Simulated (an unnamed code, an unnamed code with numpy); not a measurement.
## ZnCdTe2: pressure against V/V0, fitted and tested on a withheld row

System: ZnCdTe2, 1 Zn, 1 Cd and 2 Te in the cell, space group R3m. Cell as run: a = 7.722, b = 7.722, c = 7.722 Å, angles 33.3, 33.3, 33.3°, 4 atoms. From the study “ZnCdTe2: band edges against volume”.

Method: DFT PBEsol, scalar-relativistic, plane waves, PAW (unnamed code). Settings shared by all rows: cutoff 420 eV, 9×9×9 k-mesh. A parabola through the 4 points from -2.3 to 3.2 GPa with the conduction minimum at Γ gives a gap of 0.71 eV and a slope of 66 meV/GPa at zero pressure. Semilocal functionals usually give gaps that are too small, and light masses that are too light along with them. Spin–orbit coupling is left out, which can shift and split bands of the heavier elements.

The table, with one value held back:

```
V/V0  pressure (GPa)
0.85           10.59
 0.9            6.01
0.94            3.19
0.97            1.46
1.03               ?
1.06           -2.27
```

Fit the rows given and predict the pressure at V/V0 = 1.03.

**Law.** The bulk modulus is B = −dP/d ln V, and it changes with volume, so the pressure is fitted as a parabola in u = ln(V/0.97). In symbols, P = c0 + c1 u + c2 u², with pressure in GPa.

**Fit.** Least squares on 5 rows gives c0 = 1.4146, c1 = -52.6075 and c2 = 126.438.

```csv
V/V0,u,computed,fit,computed − fit
0.85,-0.13206,10.59,10.567,0.023
0.9,-0.074901,6.01,6.064,-0.054
0.94,-0.031416,3.19,3.192,-0.002
0.97,0,1.46,1.415,0.045
1.06,0.088728,-2.27,-2.258,-0.012
```

At V = 0.97, where u = 0, the slope gives B = −dP/d ln V = 52.6 GPa. The fit crosses zero pressure at u = 0.0289, V = 0.9984.

**Prediction.** At V/V0 = 1.03, u = 0.060018, so the law predicts -1.287 GPa. The computed value is -1.23 GPa, 0.057 above the prediction. The row lies between fitted rows, so this is an interpolation. The miss is 1.7 times the rms residual of the fit, 0.034.

Measured cost of this study's runs, whether or not they are used above (unnamed code, PBEsol, ZnCdTe2, 4 atoms, cutoff 420 eV), all on 4 threads of Arm Neoverse V2, shared host:

| run | k-mesh | dense mesh | runs | wall time |
| --- | --- | --- | --- | --- |
| SCF | 6×6×6 | – | 1 | 3.5 s |
| cell relaxation | 9×9×9 | – | 8 | 22 to 61 s each |
| SCF, dense-mesh levels and bands, from a saved state | 9×9×9 | 12×12×12 | 6 | 24 to 31 s each |
| SCF and states at listed k-points, from a saved state | 9×9×9 | – | 6 | 20 to 26 s each |

[Launcher and loader lines and one remark on files are left out of these logs.]

[Logs are printed without paths, hosts, clocks, repeated set-up lines and the standing remarks that a program may print on its own settings, such as how far it seeks lower states.]

[Hosts, paths, dates, database ids (printed as entryN), source tags and the programs' standing remarks are cut or masked in the printed files.]
